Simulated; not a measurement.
## V_S in Li2S (Fm-3m): do finer grids matter?

Aim: the (+2/+1) level of V_S in Li2S (Fm-3m) as a function of the real-space grids and precision, with the cost of each choice. The model is a cell of 48 host atoms with 1 S taken out; the atoms are relaxed once and then held.

Program: an electronic-structure code. Level of theory: plane-wave PAW DFT; relaxations with PBE, then single points with PBE, on supercells at fixed charge in a uniform background. Results are calculated unless marked as measured.

**1. Starting point**

The cell holds 47 atoms: 32 Li and 15 S. Its edges and angles: a = 9.883 Å, b = 9.883 Å, c = 9.883 Å, α = 109.5°, β = 109.5°, γ = 109.5°. It derives from Li2S (space group Fm-3m). Nearest the centre at fractional (0.500, 0.250, 0.250): Li25 at 2.47 Å, Li26 at 2.47 Å, Li31 at 2.47 Å, Li5 at 2.47 Å, Li14 at 2.47 Å, Li10 at 2.47 Å, Li11 at 2.47 Å, Li22 at 2.47 Å. The cell carries charge +2.

Known beforehand: the electronic dielectric constant, 3.96, and the static one, 7.46, from a response run on this crystal (DFPT, PBEsol) at that run's own cell.

The cell's shortest repeat is 9.9 Å.

**2. Relaxing both charge states, PBE**

The study needs fixed structures, so each charge is relaxed once, at the zone centre alone, from small random displacements that break the symmetry of the site.

qp2.relax/input.yaml reads:

```yaml
crystal:
  lattice:
    - [-5.70572485, 5.70572485, 5.70572485]
    - [5.70572485, -5.70572485, 5.70572485]
    - [5.70572485, 5.70572485, -5.70572485]
  atoms:
    - { symbol: Li, position: [0.0, 0.0, 0.25] }
    - { symbol: Li, position: [0.0, 0.25, 0.0] }
    - { symbol: Li, position: [0.0, 0.5, 0.75] }
    - { symbol: Li, position: [0.0, 0.75, 0.5] }
    - { symbol: Li, position: [0.25, 0.0, 0.0] }
    - { symbol: Li, position: [0.25, 0.25, 0.75] }
    - { symbol: Li, position: [0.25, 0.5, 0.5] }
    - { symbol: Li, position: [0.25, 0.75, 0.25] }
    - { symbol: Li, position: [0.5, 0.0, 0.75] }
    - { symbol: Li, position: [0.5, 0.25, 0.5] }
    - { symbol: Li, position: [0.5, 0.5, 0.25] }
    - { symbol: Li, position: [0.5, 0.75, 0.0] }
    - { symbol: Li, position: [0.75, 0.0, 0.5] }
    - { symbol: Li, position: [0.75, 0.25, 0.25] }
    - { symbol: Li, position: [0.75, 0.5, 0.0] }
    - { symbol: Li, position: [0.75, 0.75, 0.75] }
    - { symbol: Li, position: [0.0, 0.0, 0.75] }
    - { symbol: Li, position: [0.0, 0.25, 0.5] }
    - { symbol: Li, position: [0.0, 0.5, 0.25] }
    - { symbol: Li, position: [0.0, 0.75, 0.0] }
    - { symbol: Li, position: [0.25, 0.0, 0.5] }
    - { symbol: Li, position: [0.25, 0.25, 0.25] }
    - { symbol: Li, position: [0.25, 0.5, 0.0] }
    - { symbol: Li, position: [0.25, 0.75, 0.75] }
    - { symbol: Li, position: [0.5, 0.0, 0.25] }
    - { symbol: Li, position: [0.5, 0.25, 0.0] }
    - { symbol: Li, position: [0.5, 0.5, 0.75] }
    - { symbol: Li, position: [0.5, 0.75, 0.5] }
    - { symbol: Li, position: [0.75, 0.0, 0.0] }
    - { symbol: Li, position: [0.75, 0.25, 0.75] }
    - { symbol: Li, position: [0.75, 0.5, 0.5] }
    - { symbol: Li, position: [0.75, 0.75, 0.25] }
    - { symbol: S, position: [0.0, 0.0, 0.0] }
    - { symbol: S, position: [0.0, 0.25, 0.75] }
    - { symbol: S, position: [0.0, 0.5, 0.5] }
    - { symbol: S, position: [0.0, 0.75, 0.25] }
    - { symbol: S, position: [0.25, 0.0, 0.75] }
    - { symbol: S, position: [0.25, 0.25, 0.5] }
    - { symbol: S, position: [0.25, 0.5, 0.25] }
    - { symbol: S, position: [0.25, 0.75, 0.0] }
    - { symbol: S, position: [0.5, 0.0, 0.5] }
    - { symbol: S, position: [0.5, 0.25, 0.25] }
    - { symbol: S, position: [0.5, 0.5, 0.0] }
    - { symbol: S, position: [0.5, 0.75, 0.75] }
    - { symbol: S, position: [0.75, 0.0, 0.25] }
    - { symbol: S, position: [0.75, 0.25, 0.0] }
    - { symbol: S, position: [0.75, 0.5, 0.75] }
    - { symbol: S, position: [0.75, 0.75, 0.5] }
  supercell: [1, 1, 1]
  defects: [{ vacancy: 41 }]
total_charge: 2
basis:
  ecutwfc: 420
  xc_grid: 2
hamiltonian:
  xc: pbe
  pseudopotentials: { kind: paw, paw: { folder: soft_1 } }
kpoints:
  mp_grid: { grid: [1, 1, 1] }
scf:
  occupations: { method: fixed }
  max_iter: 60
output:
  forces: true
  charged_corrections:
    epsilon: 3.96
    static_epsilon: 7.46
    defect_position: [0.5, 0.25, 0.25]
relax:
  f_tol: 0.02
  max_steps: 60
  random_displacement: { amplitude: 0.05, seed: 4394 }
checkpoint:
  write: "../qp2.relax.run"
  compress: false
  write_wavefunctions: true
  write_every: 100000
```

Run with:

```sh
$ dft run input.yaml --threads 4 --pin off --max-ram 17899MiB --backend cpu --events-out ev --progress --plain --runs-dir out
```

Numbers of over 12 decimals in the logs are rounded to 6 here.

Log:

```text
[... repeated set-up lines and file paths are left out, and long positions are rounded to six places ...]
Engine: dft, x86_64-unknown-linux-gnu
Pseudopotentials: kind: paw
Pseudopotential: Li, paw, valence charge 3, recommended cutoff 420 eV (normal), soft_1/Li.paw
Pseudopotential: S, paw, valence charge 6, recommended cutoff 420 eV (normal), soft_1/S.paw
Functional definition: PBE
  parameter kappa = 0.804
  parameter beta = 0.066725
  exchange = pbe_x(kappa = kappa, mu = beta*pi^2/3)
  correlation = pbe_c(beta = beta)
Crystal: 47 atoms, lattice volume = 743.006 Å³
Basis set: ecut = 420 eV, 14579 PW (Γ), exchange–correlation on 144×144×144 points (8 copies of the dense FFT grid, shifted against one another)
Bands: 139, of which v1, the nominal top of the filled ones, is band 92 counted from 1 (91 counted from 0)
Symmetry: 1 space group operations
k-points: 1
Non-local potential: Li, projectors of the file, l = 0: 3, l = 1: 2, l = 2: 1
Non-local potential: S, projectors of the file, l = 0: 2, l = 1: 2, l = 2: 1
PAW form: soft (Blöchl's): semilocal exchange-correlation on the pseudo side does not see the compensation charge
PAW one-centre angular grid: Li, 110 points (default); XC on 96 Gauss nodes
PAW one-centre angular grid: S, 110 points (default); XC on 64 Gauss nodes
Initial density: superposition of atomic densities (chi_scale 0.1, normalization cell, long waves kept (reshape's long-wave potential 0.20 eV rms))
Initial wavefunctions: pseudopotential atomic-orbital guess
Functional: x = pbe(κ = 0.804, μ = 0.219515), c = pbe(β = 0.066725)
SCF iter   1: F=—  HF=-20148.814455 eV  |F-HF|=—  |Δ(HF+E_count)|=         —  Δρ=3.15e-2  dr2=1.04e1  ethr=3.10e-3  ⟨swp⟩=5.0  Hψ=445  notcnv=0  defer=42
preconditioner: auto → Resta (q_TF=auto, 2.162 Å⁻¹)  ε∞=3.0  [insulator: Δε(μ)=1.684 eV  Ē_g=10.447 eV  n_scr=134 (ndim 8)  ℏωp=14.9 eV  f_vac=0.000  ε∞_Penn≈3.0]
SCF iter   2: F=—  HF=-20147.076636 eV  |F-HF|=—  |Δ(HF+E_count)|=    1.74e0  Δρ=1.85e-2  dr2=3.57e0  ethr=3.10e-3  ⟨swp⟩=2.0  Hψ=154  notcnv=0  defer=40
SCF iter   3: F=—  HF=-20146.675765 eV  |F-HF|=—  |Δ(HF+E_count)|=   4.01e-1  Δρ=2.52e-3  dr2=9.56e-2  ethr=1.94e-3  ⟨swp⟩=4.0  Hψ=164  notcnv=0  defer=45
SCF iter   4: F=—  HF=-20146.720281 eV  |F-HF|=—  |Δ(HF+E_count)|=   4.45e-2  Δρ=9.25e-4  dr2=7.67e-3  ethr=5.19e-5  ⟨swp⟩=3.0  Hψ=196  notcnv=0  defer=45
SCF iter   5: F=—  HF=-20146.731985 eV  |F-HF|=—  |Δ(HF+E_count)|=   1.17e-2  Δρ=2.02e-4  dr2=7.89e-4  ethr=4.17e-6  ⟨swp⟩=3.0  Hψ=163  notcnv=0  defer=45
SCF iter   6: F=—  HF=-20146.732495 eV  |F-HF|=—  |Δ(HF+E_count)|=   5.10e-4  Δρ=6.25e-5  dr2=4.74e-5  ethr=4.29e-7  ⟨swp⟩=2.0  Hψ=148  notcnv=0  defer=45
SCF iter   7: F=-20146.732575 eV  HF=-20146.732575 eV  |F-HF|=1.96e-7  |Δ(HF+E_count)|=   8.01e-5  Δρ=2.43e-5  dr2=9.72e-6  ethr=5.43e-9  ⟨swp⟩=5.0  Hψ=431  notcnv=0
SCF 1 converged in 7 iterations: F = -20146.732575 eV  dr2 = 9.72e-6
[...]
relax step   1: F+E_penalty+E_count = -20146.73257492 eV  Δ(F+E_penalty+E_count) = +0.000e0 eV  max|allowed force component| = 9.117e-1 eV/Å  Δτ_max = 0.0000 Å  (7 SCF iters, dr2 threshold 1.00e-5 eV, accepted)
[...]
relax step   2: F+E_penalty+E_count = -20148.51572659 eV  Δ(F+E_penalty+E_count) = -1.783e0 eV  max|allowed force component| = 4.337e-1 eV/Å  Δτ_max = 0.1948 Å  (6 SCF iters, dr2 threshold 5.19e-5 eV, accepted)
[...]
relax step   4: F+E_penalty+E_count = -20149.17163931 eV  Δ(F+E_penalty+E_count) = -4.705e-2 eV  max|allowed force component| = 4.904e-3 eV/Å  Δτ_max = 0.0705 Å  (6 SCF iters, dr2 threshold 7.64e-7 eV, accepted)
[...]
relax step   5: F+E_penalty+E_count = -20149.17163946 eV  Δ(F+E_penalty+E_count) = -1.477e-7 eV  max|allowed force component| = 4.992e-3 eV/Å  Δτ_max = 0.0000 Å  (3 SCF iters, accepted)
NSCF: frozen V_eff on 1 k-points
[...]
SCF converged after 3 iterations
Free energy (F): -20149.171639 eV
Harris-Foulkes:  -20149.171639 eV  (|F-HF|=3.69e-8)
Internal energy: -20149.171639 eV  (E = F + TS)
E sigma→0 (E₀):  -20149.171639 eV
Fermi energy:    2.034692 eV
--- Per-component energies (eV) ---
  E_band       = -2873.471192
  E_kinetic    = 2129.679513
  E_local      = -6696.742354  (includes V_loc(G=0)·N_el)
  E_nonlocal   = -115.438832
  E_hartree    = 2069.873070
  E_xc         = -1630.692541
  E_vxc        = -1623.984054  (∫ρ·V_xc dr)
  E_paw        = -9899.588378  (= ΣΔE_a)
  E_vpaw       = -706.743759  (= ΣTr[D̂ρ^β])
  E_aug_tail   = 0.008270  (compensation charges beyond the density's cutoff)
  E_ewald      = -6006.270388
  E_smearing   = -0.000000  (= −TS)
  E_closure    = -0.000000  (closes the sum)
  E_deformation_potential = 23.442713  (in the stress; not in F)
  Σ components = -20149.171639   (vs F -20149.171639, Δ=0.00e0)
--- Forces (eV/Å), atoms counted from 1 ---
  atom   1  Li     0.00024544    -0.00071746     0.00051548
  atom   2  Li     0.00097207    -0.00062848    -0.00134981
  [... 2 atoms left out ...]
  atom   5  Li    -0.00395927    -0.00499242    -0.00468483
  [... 4 atoms left out ...]
  atom  10  Li     0.00425071     0.00451090    -0.00347729
  atom  11  Li     0.00254904    -0.00257755     0.00389796
  [... 2 atoms left out ...]
  atom  14  Li    -0.00486760     0.00384599     0.00417133
  [... 7 atoms left out ...]
  atom  22  Li     0.00269768    -0.00228184    -0.00270856
  [... 2 atoms left out ...]
  atom  25  Li    -0.00279925     0.00329141    -0.00301801
  atom  26  Li    -0.00144936    -0.00049558     0.00105087
  [... 4 atoms left out ...]
  atom  31  Li     0.00093932     0.00004499     0.00058154
  [... 1 atom left out ...]
  atom  33  S      0.00097901     0.00053689     0.00115763
  [... 12 atoms left out ...]
  atom  46  S      0.00020274    -0.00117455     0.00199646
  [... 1 atom left out ...]
  max |Σ_I F_I| component: 6.23e-6 eV/Å
--- Charged-cell corrections in eV (Makov–Payne, q = +2.000 e, ε = 7.460) ---
  F (periodic)     = -20149.171639  (uncorrected; the corrections below are reported, never added to it)
  E_corr1          = +1.231153  (monopole, q²α_M/2εL)
  F Makov-Payne    = -20147.940486  (F + E_corr1; no measured alignment; for a localised charge, not one spread in a band: unchecked)
  no potential alignment in this run, which stands beside a crystal: run the host's input off dft write-host-input, and read the two finished runs by dft place-levels (neither reads a slab, a wire or a sheet, whose cell leaves a vacuum)
--- Band table (eV) ---
  k-point 0: bands = ["-42.2505", "-42.2499", "-42.2495", "-42.2487", [... 131 left out ...] "10.3713", "10.3831", "10.4498", "10.4499"]
--- Relaxed structure (5 steps of the walk, 5 accepted, 0 SCFs on fresh bases) ---
  F+E_penalty+E_count = -20149.17163946 eV   max|allowed force component| = 4.992e-3 eV/Å
  atoms:
    - { symbol: Li, position: [-0.003302, -0.006181, 0.250235] }
    - { symbol: Li, position: [-0.003286, 0.249068, -0.005106] }
    [... 2 atoms left out ...]
    - { symbol: Li, position: [0.208197, -0.041679, -0.040586] }
    [... 4 atoms left out ...]
    - { symbol: Li, position: [0.498936, 0.249120, 0.541049] }
    - { symbol: Li, position: [0.498915, 0.540061, 0.250269] }
    [... 2 atoms left out ...]
    - { symbol: Li, position: [0.789726, 0.249177, 0.250266] }
    [... 7 atoms left out ...]
    - { symbol: Li, position: [0.207667, 0.249115, 0.250200] }
    [... 2 atoms left out ...]
    - { symbol: Li, position: [0.498934, -0.042117, 0.250220] }
    - { symbol: Li, position: [0.498919, 0.249135, -0.041289] }
    [... 4 atoms left out ...]
    - { symbol: Li, position: [0.790537, 0.540711, 0.541859] }
    [... 1 atom left out ...]
    - { symbol: S, position: [0.000276, -0.000239, 0.000863] }
    [... 12 atoms left out ...]
    - { symbol: S, position: [0.748306, 0.498454, 0.748983] }
    [... 1 atom left out ...]
```

It took 6.6 s on 4 threads of Intel Xeon Platinum 8488C (Sapphire Rapids), shared host; peak memory 0.8 GiB.

Relaxation path:

```
step  energy less that of the first step (eV)  largest force component (eV/Å)
   1                                   0.0000                          0.9117
   2                                  -1.7832                          0.4337
   3                                  -2.3920                          0.1095
   4                                  -2.4391                          0.0049
   5                                  -2.4391                          0.0050
```

The atoms that moved most (Å, from the sites as typed, ahead of the random displacement, the mean shift of all atoms taken out):

| atom | dx | dy | dz | length |
| --- | --- | --- | --- | --- |
| Li31 | 0.237 | 0.237 | 0.237 | 0.411 |
| Li26 | -0.237 | -0.237 | 0.237 | 0.410 |
| Li22 | 0.235 | -0.236 | -0.235 | 0.408 |
| Li25 | -0.235 | 0.235 | -0.235 | 0.408 |
| Li11 | 0.234 | -0.234 | 0.233 | 0.404 |
| Li10 | 0.233 | 0.233 | -0.233 | 0.403 |
| Li5 | -0.233 | -0.233 | -0.232 | 0.403 |
| Li14 | -0.232 | 0.233 | 0.233 | 0.403 |

The atoms nearest to the centre after the run:

| atom | distance (Å) |
| --- | --- |
| Li14 | 2.865 |
| Li11 | 2.869 |
| Li26 | 2.872 |
| Li31 | 2.876 |
| Li5 | 2.879 |
| Li10 | 2.883 |
| Li25 | 2.884 |
| Li22 | 2.887 |

```csv
charge,moment set (μB),steps,largest displacement (Å),time
+1,1,4,0.19,11 s
+2,0,5,0.41,6.6 s
```

The relaxation ends 52 meV an atom lower than the displaced start, with a largest force component of 0.0050 eV/Å.

(Continued in part 2 of 2.)

[Logs are printed without paths, hosts, clocks, repeated set-up lines and the standing remarks that a program may print on its own settings, such as how far it seeks lower states.]

[Hosts, paths, dates, database ids (printed as entryN), source tags and the programs' standing remarks are cut or masked in the printed files.]

[Where a table of states has a column of steps, it counts the stored structures, which are thinned; the runs took as many ionic steps or more.]

[For some hosts the program warned that the k-mesh of the response run may be too coarse for force constants and the static dielectric constant; such warnings are not shown here.]
